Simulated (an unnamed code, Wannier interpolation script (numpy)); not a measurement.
**FeNi: Hall response at cheaper and tighter settings**

Aim: repeat the whole chain for FeNi with tighter settings, and see what each step buys.

Program: the unnamed code. Level of theory: PBE, plane waves, spinors with spin–orbit coupling; Wannier interpolation. Results are calculated unless marked as measured.

Report form: the programs' logs are mostly left out.

## (1) The structure

The structure is orthorhombic, space group Cmmm (No. 65). The conventional cell has a = 2.874 Å, b = 3.963 Å, c = 3.949 Å, α = 90.00°, β = 90.00°, γ = 90.00°. Nearest to Fe lie 4 Ni at 2.44 Å and 4 Fe at 2.45 Å. Nearest to Ni lie 4 Fe at 2.44 Å and 4 Ni at 2.45 Å. Farther neighbours are not listed.

Coordinates:

```cif
data_structure
_symmetry_space_group_name_H-M 'P 1'
_symmetry_Int_Tables_number 1
_cell_length_a 2.4476
_cell_length_b 2.4476
_cell_length_c 3.9493
_cell_angle_alpha 90.000
_cell_angle_beta 90.000
_cell_angle_gamma 108.094
_cell_volume 22.49
loop_
_atom_site_label
_atom_site_type_symbol
_atom_site_fract_x
_atom_site_fract_y
_atom_site_fract_z
_atom_site_occupancy
Fe1 Fe 0.00000 0.00000 0.00000 1
Ni2 Ni 0.50000 0.50000 0.50000 1
```

The cell is taken from the Materials Project. The cell comes from a database of computed structures and need not be a phase that has been made.

## (2) The state with spin–orbit coupling, the unnamed code

Without spin–orbit coupling the anomalous Hall conductivity of a collinear magnet vanishes, so the run uses two-component states. It also sets the energy scale for the windows of the Wannier step. With the coupling on, the direction of the moments lowers the symmetry and decides which components may be finite. A path through the zone is solved too, as a test for the model.

Starting order: parallel moments, majority spin along (0.00, 0.00, 1.00).

Contents of input.yaml:

```yaml
crystal:
  lattice:
    - [1.437016, -1.981312, 0.0]
    - [1.437016, 1.981312, 0.0]
    - [0.0, 0.0, 3.949288]
  atoms:
    - { symbol: Fe, position: [0.0, 0.0, 0.0], spin: 2.8, spin_axis: [0.0, 0.0, 1.0] }
    - { symbol: Ni, position: [0.5, 0.5, 0.5], spin: 1.0, spin_axis: [0.0, 0.0, 1.0] }
kpoints:
  mp_grid: { grid: [7, 7, 4] }
  band_path:
    path:
      - [0.0, 0.0, 0.0]
      - [-0.5, 0.5, 0.0]
      - [-0.3815096059, 0.6184903941, 0.0]
      - [0.3815096059, 0.3815096059, 0.0]
      - [0.0, 0.0, 0.0]
      - [0.0, 0.0, 0.5]
    npoints: 15
scf:
  occupations: { method: fermi_dirac, width: 0.05 }
  n_extra_bands: 20
  max_iter: 120
hamiltonian:
  xc: pbe
  pseudopotentials: { kind: nc_fr }
magnetization:
  noncollinear: true
  spin_orbit: true
basis:
  ecutwfc: 930.0
output:
  write_bands: true
  eigenvalues: true
checkpoint:
  write: ck
```

Started as:

```bash
dft run input.yaml --threads 2 --pin off --max-ram 5120MiB --backend cpu --events-out ev --progress --plain --runs-dir out
```

Run time: 43 s. Hardware: 2 threads of Arm Neoverse V2, shared host; peak memory 0.5 GiB; 86 s of CPU time.

This step gave:

```
Fermi energy  : 18.58 eV
magnetization : 3.264 μB
```

The run ends ferromagnetic, in the typed pattern.

The cutoff lies under the one recommended for these potentials, to save time; total energies need not be converged at it.

## (3) The Wannier set

The dense sums are done on a tight-binding model made from this coarse mesh. The frozen window covers the Fermi energy, where the model has to be best; the outer window reaches high to give the trial orbitals states to project on.

Trial orbitals: Fe 4s, Fe 4p, Fe 3d, Ni 4s, Ni 4p and Ni 3d (36 spinor functions). The windows are counted from the Fermi energy of the run before: outer to 48.0 eV above it, frozen to 2.0 eV.

input.yaml, the sections that differ from step 2:

```yaml
kpoints:
  mp_grid: { grid: [7, 7, 4] }
checkpoint:
  read: ck
  post_process_only: true
output:
  wannier:
    kmesh: [5, 5, 3]
    projections:
      - { species: Fe, l: s, shell: 4 }
      - { species: Fe, l: p, shell: 4 }
      - { species: Fe, l: d, shell: 3 }
      - { species: Ni, l: s, shell: 4 }
      - { species: Ni, l: p, shell: 4 }
      - { species: Ni, l: d, shell: 3 }
    seedname: w
    disentanglement:
      window: [9.46, 66.58]
      frozen_window: [9.46, 20.58]
      conv_tol: 1.0e-07
      mix: 1.0
    minimise: true
    conv_tol: 1.0e-05
    max_iter: 1500
    write_tb: true
    ahc: { kmesh: [20, 20, 12], sigma_tolerance_s_per_cm: 10.0 }
# crystal, scf, hamiltonian, magnetization, basis: as in step 2
```

Elapsed: 3.2 min, on 2 threads; peak memory 0.86 GiB.

Numbers from this step:

```yaml
gauge_invariant_spread: 19.21 Å²
total_spread: 23.92 Å²
line_searches_of_the_spread: 38
subspace_iterations: 35
mean_miss_of_frozen_states_between_mesh_points: 0.007725 eV
```

The run warns that some states missed the solver's threshold; the test on the path below shows whether that reached the model.

## (4) Berry-phase sums

The Berry curvature peaks sharply where spin–orbit coupling splits states near the Fermi energy, so the sum is repeated on finer meshes, and a temperature smooths the occupation step.

A script picks the subspace from the projections, lowers the spread by a short descent, and takes spin and orbital operators from the orthonormalised projections. Pairs of states closer than 0.02 eV are damped in the spin and orbital sums (the key broadening serves the optics alone). Meshes are rounded to multiples of the Wannier mesh, and the results are averaged over the point group, which imposes its zeros and equalities. The tops of the windows are set anew from the energies on the Wannier mesh. The key l_leaves_out drops the listed p shells from the orbital operator. Vectors are given as (σ_yz, σ_zx, σ_xy). The axis is that of the majority spin, which the programs print as a positive magnetization (up less down electrons); the magnetic moment of electrons points against their spin, so papers that count along it give the other sign.

Contents of berry.in:

```
seed = w
model = projections
fermi_energy = 18.58145
temperature = 300
threads = 2
electrons = 18
moments = -0.000 0.000 2.586  -0.000 0.000 0.677
meshes = 20 20 12  45 45 27  65 65 39
reduce_mesh = true
outer_window = 9.46 66.48
frozen_window = 9.46 20.58
subspace_iterations = 15
spread_steps = 150
start = atomic
l_leaves_out = 2 5  # p shells of the metals
broadening = 0.05
plane = -0.0 -0.5 -0.5  0 1 0  0 0 1
plane_points = 61
node_window = 0.2
node_mesh = 14
tight_binding_limit = true
bands_file = bands.tsv
path = 0 0 0  -0.5 0.5 0  -0.38150961 0.61849039 0  0.38150961 0.38150961 0  0 0 0  0 0 0.5
check_window = 1.5
```

Started as:

```bash
python berry.py berry.in
```

Wall time 82 s (2 threads); peak memory 0.4 GiB.

The model follows the run's bands within 1.5 eV of the Fermi energy to 24 meV r.m.s. and 202 meV at worst, inside the 50 and 400 meV that were set as limits.

On the meshes from coarse to fine the Hall conductivity along the spin axis at 300 K reads -406, -717 and -607 S/cm. The last step changes it by about 18 %, so the sum is not converged.

On the meshes from coarse to fine the spin Hall component z:xy at 300 K reads 29, -59 and -8 (hbar/e) S/cm. The value is small, and the last step changes it by about 50.

T = 300 K, mesh [65, 65, 39]. Anomalous Hall conductivity, xy against shift of the Fermi energy, zero at the neutral filling:

shift of the Fermi energy (eV), anomalous Hall conductivity, xy (S/cm) and a bar from the least value:
```
    -1.50       -780 ############
    -1.40       -587 ################
    -1.30      -1372 
    -1.20      -1033 #######
    -1.10       -339 #####################
    -1.00       -543 ################
    -0.90       -838 ###########
    -0.80      -1239 ###
    -0.65      -1138 #####
    -0.55       -683 ##############
    -0.45       -671 ##############
    -0.35       -694 #############
    -0.25       -490 ##################
    -0.15       -500 #################
    -0.05       -552 ################
     0.00       -607 ###############
     0.05       -582 ################
     0.15       -597 ###############
     0.25       -435 ###################
     0.35       -242 ######################
     0.45       -189 #######################
     0.55       -137 #########################
     0.65         54 ############################
     0.80        139 ##############################
     0.90        -67 ##########################
     1.00        126 ##############################
     1.10         21 ############################
     1.20       -142 ########################
     1.30       -304 #####################
     1.40       -115 #########################
     1.50         95 #############################
```

T = 300 K, mesh [65, 65, 39]. The spin Hall conductivity, z:xy by shift of the Fermi energy, zero at the neutral filling:

```tsv
shift of the Fermi energy (eV)	spin Hall conductivity, z:xy ((hbar/e) S/cm)
-1.50	-380
-1.35	281
-1.20	531
-1.05	341
-0.95	170
-0.80	232
-0.65	479
-0.50	365
-0.35	253
-0.20	78.4
-0.05	6.8
0.00	-8.5
0.05	-23
0.20	-2.8
0.35	59
0.50	66.8
0.65	146
0.80	134
0.95	81.2
1.05	68.8
1.20	-1.5
1.35	-6.2
1.50	123
```

## (5) Self-consistent run, the unnamed code

The chain is run anew with the cutoff, the self-consistent mesh, the Wannier mesh and the top of the frozen window raised together, so their effects aren't told apart.

Starting order: parallel moments, majority spin along (0.00, 0.00, 1.00).

input.yaml, the sections that differ from step 3:

```yaml
kpoints:
  mp_grid: { grid: [9, 9, 5] }
  band_path:
    path:
      - [0.0, 0.0, 0.0]
      - [-0.5, 0.5, 0.0]
      - [-0.3815096059, 0.6184903941, 0.0]
      - [0.3815096059, 0.3815096059, 0.0]
      - [0.0, 0.0, 0.0]
      - [0.0, 0.0, 0.5]
    npoints: 15
basis:
  ecutwfc: 1070.0
output:
  write_bands: true
  eigenvalues: true
checkpoint:
  write: ck
# crystal, scf, hamiltonian, magnetization: as in step 3
```

Started as:

```bash
dft run input.yaml --threads 2 --pin off --max-ram 5120MiB --backend cpu --events-out ev --progress --plain --runs-dir out
```

Elapsed: 68 s, on 2 threads; peak memory 0.66 GiB.

This step gave:

| Quantity | Value |
| --- | --- |
| Fermi energy | 18.60 eV |
| magnetization | 3.256 μB |

The run ends ferromagnetic, in the typed pattern.

Against the run before, the free energy moves by -726 meV an atom.

## (6) Wannier functions

The Wannier step is made anew for this run.

Trial orbitals: Fe 4s, Fe 4p, Fe 3d, Ni 4s, Ni 4p and Ni 3d (36 spinor functions). The windows are counted from the Fermi energy of the run before: outer to 48.0 eV above it, frozen to 3.0 eV.

input.yaml, the sections that differ from step 5:

```yaml
kpoints:
  mp_grid: { grid: [9, 9, 5] }
checkpoint:
  read: ck
  post_process_only: true
output:
  wannier:
    kmesh: [6, 6, 4]
    projections:
      - { species: Fe, l: s, shell: 4 }
      - { species: Fe, l: p, shell: 4 }
      - { species: Fe, l: d, shell: 3 }
      - { species: Ni, l: s, shell: 4 }
      - { species: Ni, l: p, shell: 4 }
      - { species: Ni, l: d, shell: 3 }
    seedname: w
    disentanglement:
      window: [9.47, 66.6]
      frozen_window: [9.47, 21.6]
      conv_tol: 1.0e-07
      mix: 1.0
    minimise: true
    conv_tol: 1.0e-05
    max_iter: 1500
    write_tb: true
    ahc: { kmesh: [18, 18, 12], sigma_tolerance_s_per_cm: 10.0 }
# crystal, scf, hamiltonian, magnetization, basis: as in step 5
```

It took 5.1 min on 2 threads; peak memory 1.7 GiB; 10 min of CPU time.

Read from the output:

* gauge-invariant spread: 19.80 Å²
* total spread: 24.63 Å²
* line searches of the spread: 48
* subspace iterations: 49
* mean miss of frozen states between mesh points: 0.004454 eV

The run warns that some states missed the solver's threshold; the test on the path below shows whether that reached the model.

## (7) Berry-phase sums

The script again builds its own model from the overlaps and sums it.

Contents of berry.in:

```
seed = w
model = projections
fermi_energy = 18.60118
temperature = 300
threads = 2
electrons = 18
moments = 0.000 -0.000 2.580  -0.000 0.000 0.677
meshes = 18 18 12  42 42 28  66 66 44
reduce_mesh = true
outer_window = 9.47 65.64
frozen_window = 9.47 21.60
subspace_iterations = 15
spread_steps = 150
start = atomic
broadening = 0.2
plane = -0.0 -0.5 -0.5  0 1 0  0 0 1
plane_points = 61
node_window = 0.2
node_mesh = 14
tight_binding_limit = true
bands_file = bands.tsv
path = 0 0 0  -0.5 0.5 0  -0.38150961 0.61849039 0  0.38150961 0.38150961 0  0 0 0  0 0 0.5
check_window = 1.5
```

Started as:

```bash
python berry.py berry.in
```

Run time: 1.7 min. Hardware: 2 threads; peak memory 0.72 GiB.

Counting electrons on the dense mesh moves the Fermi energy by -25 meV from the typed one; the mesh and smearing of the self-consistent run and the miss of the model all enter. All sums of the script use the moved value.

The model follows the run's bands within 1.5 eV of the Fermi energy to 5.5 meV r.m.s. and 50 meV at worst, inside the 50 and 400 meV that were set as limits.

On the meshes from coarse to fine the Hall conductivity along the spin axis at 300 K reads -472, -570 and -622 S/cm. The last step changes it by about 8 %.

On the meshes from coarse to fine the spin Hall component z:xy at 300 K reads 49, -6 and -7 (hbar/e) S/cm. The value is small, and the last step changes it by about 2.

## (8) Self-consistent run, the unnamed code

Starting order: parallel moments, majority spin along (0.00, 0.00, 1.00).

input.yaml, the sections that differ from step 6:

```yaml
kpoints:
  mp_grid: { grid: [11, 11, 7] }
  band_path:
    path:
      - [0.0, 0.0, 0.0]
      - [-0.5, 0.5, 0.0]
      - [-0.3815096059, 0.6184903941, 0.0]
      - [0.3815096059, 0.3815096059, 0.0]
      - [0.0, 0.0, 0.0]
      - [0.0, 0.0, 0.5]
    npoints: 15
basis:
  ecutwfc: 1330.0
output:
  write_bands: true
  eigenvalues: true
checkpoint:
  write: ck
# crystal, scf, hamiltonian, magnetization: as in step 6
```

Started as:

```bash
dft run input.yaml --threads 2 --pin off --max-ram 5120MiB --backend cpu --events-out ev --progress --plain --runs-dir out
```

It took 2.1 min on 2 threads; peak memory 1.2 GiB.

Numbers from this step:

```yaml
fermi_energy: 18.59 eV
magnetization: 3.288 μB
```

The run ends ferromagnetic, in the typed pattern.

Against the run before, the free energy moves by -83 meV an atom.

## (9) The Wannier set

Trial orbitals: Fe 4s, Fe 4p, Fe 3d, Ni 4s, Ni 4p and Ni 3d (36 spinor functions). The windows are counted from the Fermi energy of the run before: outer to 48.0 eV above it, frozen to 4.0 eV.

input.yaml, the sections that differ from step 8:

```yaml
kpoints:
  mp_grid: { grid: [11, 11, 7] }
checkpoint:
  read: ck
  post_process_only: true
output:
  wannier:
    kmesh: [7, 7, 4]
    projections:
      - { species: Fe, l: s, shell: 4 }
      - { species: Fe, l: p, shell: 4 }
      - { species: Fe, l: d, shell: 3 }
      - { species: Ni, l: s, shell: 4 }
      - { species: Ni, l: p, shell: 4 }
      - { species: Ni, l: d, shell: 3 }
    seedname: w
    disentanglement:
      window: [9.46, 66.59]
      frozen_window: [9.46, 22.59]
      conv_tol: 1.0e-07
      mix: 1.0
    minimise: true
    conv_tol: 1.0e-05
    max_iter: 1500
    write_tb: true
    ahc: { kmesh: [21, 21, 12], sigma_tolerance_s_per_cm: 10.0 }
# crystal, scf, hamiltonian, magnetization, basis: as in step 8
```

It took 10 min on 2 threads; peak memory 2.8 GiB.

This step gave:

```yaml
gauge_invariant_spread: 20.18 Å²
total_spread: 25.05 Å²
line_searches_of_the_spread: 45
subspace_iterations: 59
mean_miss_of_frozen_states_between_mesh_points: 0.003863 eV
```

The run warns that some states missed the solver's threshold; the test on the path below shows whether that reached the model.

## (10) Sums over the zone

Contents of berry.in:

```
seed = w
model = projections
fermi_energy = 18.59217
temperature = 300
threads = 2
electrons = 18
moments = 0.000 0.000 2.595  -0.000 0.000 0.692
meshes = 21 21 12  42 42 24  70 70 40
reduce_mesh = true
outer_window = 9.46 66.25
frozen_window = 9.46 22.59
subspace_iterations = 15
spread_steps = 150
start = atomic
broadening = 0.05
plane = -0.5 -0.5 -0.0  1 0 0  0 1 0
plane_points = 61
node_window = 0.2
node_mesh = 14
tight_binding_limit = true
bands_file = bands.tsv
path = 0 0 0  -0.5 0.5 0  -0.38150961 0.61849039 0  0.38150961 0.38150961 0  0 0 0  0 0 0.5
check_window = 1.5
```

Started as:

```bash
python berry.py berry.in
```

Run time: 2 min. Hardware: 2 threads; peak memory 0.93 GiB; 3.2 min of CPU time.

The model follows the run's bands within 1.5 eV of the Fermi energy to 5.7 meV r.m.s. and 51 meV at worst, inside the 50 and 400 meV that were set as limits.

On the meshes from coarse to fine the Hall conductivity along the spin axis at 300 K reads -694, -539 and -596 S/cm. The last step changes it by about 10 %.

On the meshes from coarse to fine the spin Hall component z:xy at 300 K reads 8, -2 and -6 (hbar/e) S/cm. The value is small, and the last step changes it by about 4.

## (11) Trends

```tsv
run	Hall conductivity along the spin axis (S/cm)	spin Hall conductivity ((hbar/e) S/cm)	miss along the path near the Fermi energy, r.m.s. (eV)	core-minutes
930 eV, SCF 7×7×4, Wannier 5×5×3	-607	-8	0.0244	11
1070 eV, SCF 9×9×5, Wannier 6×6×4	-622	-7	0.00550	16
1330 eV, SCF 11×11×7, Wannier 7×7×4	-596	-6	0.00573	28
```

The runs together. Anomalous Hall conductivity against shift of the Fermi energy, zero at the neutral filling:

```tsv
shift of the Fermi energy (eV)	930 eV, SCF 7×7×4, Wannier 5×5×3 (S/cm)	1070 eV, SCF 9×9×5, Wannier 6×6×4 (S/cm)	1330 eV, SCF 11×11×7, Wannier 7×7×4 (S/cm)
-1.50	-780	-841	-918
-1.40	-587	-601	-592
-1.35	-798	-793	-876
-1.25	-1520	-1722	-1482
-1.20	-1033	-1304	-1008
-1.10	-339	-378	-288
-1.00	-543	-638	-620
-0.95	-743	-780	-764
-0.85	-1020	-842	-829
-0.75	-1290	-1061	-1175
-0.70	-1231	-1099	-1179
-0.60	-913	-894	-963
-0.55	-683	-542	-891
-0.45	-671	-655	-744
-0.35	-694	-639	-706
-0.30	-599	-494	-600
-0.20	-487	-441	-455
-0.10	-534	-462	-385
-0.05	-552	-582	-486
0.00	-607	-622	-596
0.05	-582	-646	-627
0.10	-592	-664	-654
0.20	-536	-532	-590
0.30	-340	-360	-390
0.35	-242	-293	-300
0.45	-189	-194	-212
0.55	-137	0.7	-111
0.60	-63.7	-19.4	-38.5
0.70	232	158	176
0.75	304	176	168
0.85	-22.7	-61	-45.2
0.95	-4.9	-78.4	-55.8
1.00	126	70	80.9
1.10	20.8	-33.1	-43.9
1.20	-142	-163	-158
1.25	-233	-275	-224
1.35	-213	-245	-188
1.40	-115	-179	-25
1.50	95.1	-14.4	19.8
```

## (12) Results

```yaml
hall_conductivity_along_the_spin_axis_930_ev_scf_7x7x4_wannier_5x5x3: -607 S/cm, in doubt
hall_conductivity_along_the_spin_axis_1070_ev_scf_9x9x5_wannier_6x6x4: -622 S/cm
hall_conductivity_along_the_spin_axis_1330_ev_scf_11x11x7_wannier_7x7x4: -596 S/cm
```

From the first to the last of the runs compared the Hall conductivity along the spin axis goes from -607 to -596 S/cm, at 2.7 times the cost; the last two runs differ by about 26, less than the last mesh step of their own sums (57), so at the Fermi energy no effect of these settings is shown. In doubt for 930 eV, SCF 7×7×4, Wannier 5×5×3: the Hall value (not converged in the mesh) and the spin Hall value (not converged in the mesh; on the coarsest mesh the averaging over the point group removed a part that isn't small against it). In doubt for 1070 eV, SCF 9×9×5, Wannier 6×6×4: the spin Hall value (the coarsest mesh lies far off, so two meshes alone agree; on the coarsest mesh the averaging over the point group removed a part that isn't small against it). In doubt for 1330 eV, SCF 11×11×7, Wannier 7×7×4: the spin Hall value (its sign changes between the meshes; on the coarsest mesh the averaging over the point group removed a part that isn't small against it). The key l_leaves_out is set in some of the runs alone, so the orbital Hall values in their logs rest on different operators. The spin Hall value goes -8? → -7? → -6? (? marks a value in doubt). Even the last cutoff lies under the one recommended for the potentials. The net moment goes 3.26 → 3.26 → 3.29 μB, and the miss along the path 24 → 5.5 → 5.7 meV. Only the intrinsic part is computed; wherever there are carriers, scattering adds side-jump and skew parts of either sign. The typed magnetic state was kept; it was not shown to be the lowest, and a real sample may order otherwise. The cell comes from a database of computed structures and need not be a phase that has been made.

[Logs and program files are shortened in this print: banners, set-up blocks, solver, clock and traceback lines can be left out without a mark of their own.]

[Logs are printed without paths, hosts, clocks, repeated set-up lines and the standing remarks that a program may print on its own settings, such as how far it seeks lower states.]

[Hosts, paths, dates, database ids (printed as entryN), source tags and the programs' standing remarks are cut or masked in the printed files.]

[Where a cell is said to come from a database of computed structures, the database is the Materials Project.]

[Lattice constants of own cells that a recipe calls measured were typed without a cited source.]
